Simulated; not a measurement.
# MgF2 (Sellaite, P4_2/mnm): energy less the reference against strain, fitted and tested on a withheld row

System: MgF2 (Sellaite, P4_2/mnm), 4 F and 2 Mg in the cell. From the study “MgF2 (Sellaite, P4_2/mnm): modes against biaxial strain in the (001) plane, that of a and b”.

Method: DFT PBEsol, scalar-relativistic, plane waves, PAW; PAW set soft_1. Settings shared by all rows: cutoff 420 eV. The PAW files were made for PBE; the program adapts parts of them to the functional of the run, but their partial waves stay those of PBE, an approximation that was not tested in this session. Only the zone centre was solved, so an instability at another wavevector cannot show here.

Stress is positive in compression; energies are extrapolated to zero smearing, and E0 is that at rest; the axis is the normal of the plane; the edges not held and the atoms are relaxed in each cell.

Results; the value marked ? is withheld:

```tsv
strain (%)	energy less the reference (meV/atom)
-4	21.39
-3	11.82
-2	5.15
-1	1.27
0	0.00
1	?
2	4.75
3	10.44
4	18.11
```

Choose a law, fit it, and give the withheld energy less the reference (strain = 1 %).

**Law.** Counted from rest, the energy starts with the square of the strain, and a cubic term holds the first anharmonic part. In symbols, E = c2 x² + c3 x³, x in %, with energy less the reference in meV/atom.

**Fit.** Least squares on 7 rows gives c2 = 1.2351 and c3 = -0.025607.

```tsv
strain (%)	computed	fit	computed − fit
-4	21.39	21.400	-0.010
-3	11.82	11.807	0.013
-2	5.15	5.145	0.005
-1	1.27	1.261	0.009
2	4.75	4.736	0.014
3	10.44	10.425	0.015
4	18.11	18.123	-0.013
```

The cubic term is negative, so stretching costs less than compression of the same size.

**Prediction.** At strain = 1 % the law predicts 1.209 meV/atom. The computed value is 1.21 meV/atom, within one unit of its last digit of the prediction. The row lies between fitted rows, so this is an interpolation. The miss is of the size of the rounding of the printed values.

Measured cost of this study's runs, whether or not they are used above (PBEsol, MgF2, 6 atoms, cutoff 420 eV), all on 4 threads of Arm Neoverse V2, shared host:

| run | k-mesh | runs | wall time |
| --- | --- | --- | --- |
| cell relaxation | 6×6×8 | 1 | 7 s |
| cell relaxation | 8×8×8 | 9 | 3.8 to 12 s each |
| DFPT phonons | 8×8×8 | 9 | 76 to 93 s each |

[Logs are printed without paths, hosts, clocks, repeated set-up lines and the standing remarks that a program may print on its own settings, such as how far it seeks lower states.]

[Hosts, paths, dates, database ids (printed as entryN), source tags and the programs' standing remarks are cut or masked in the printed files.]
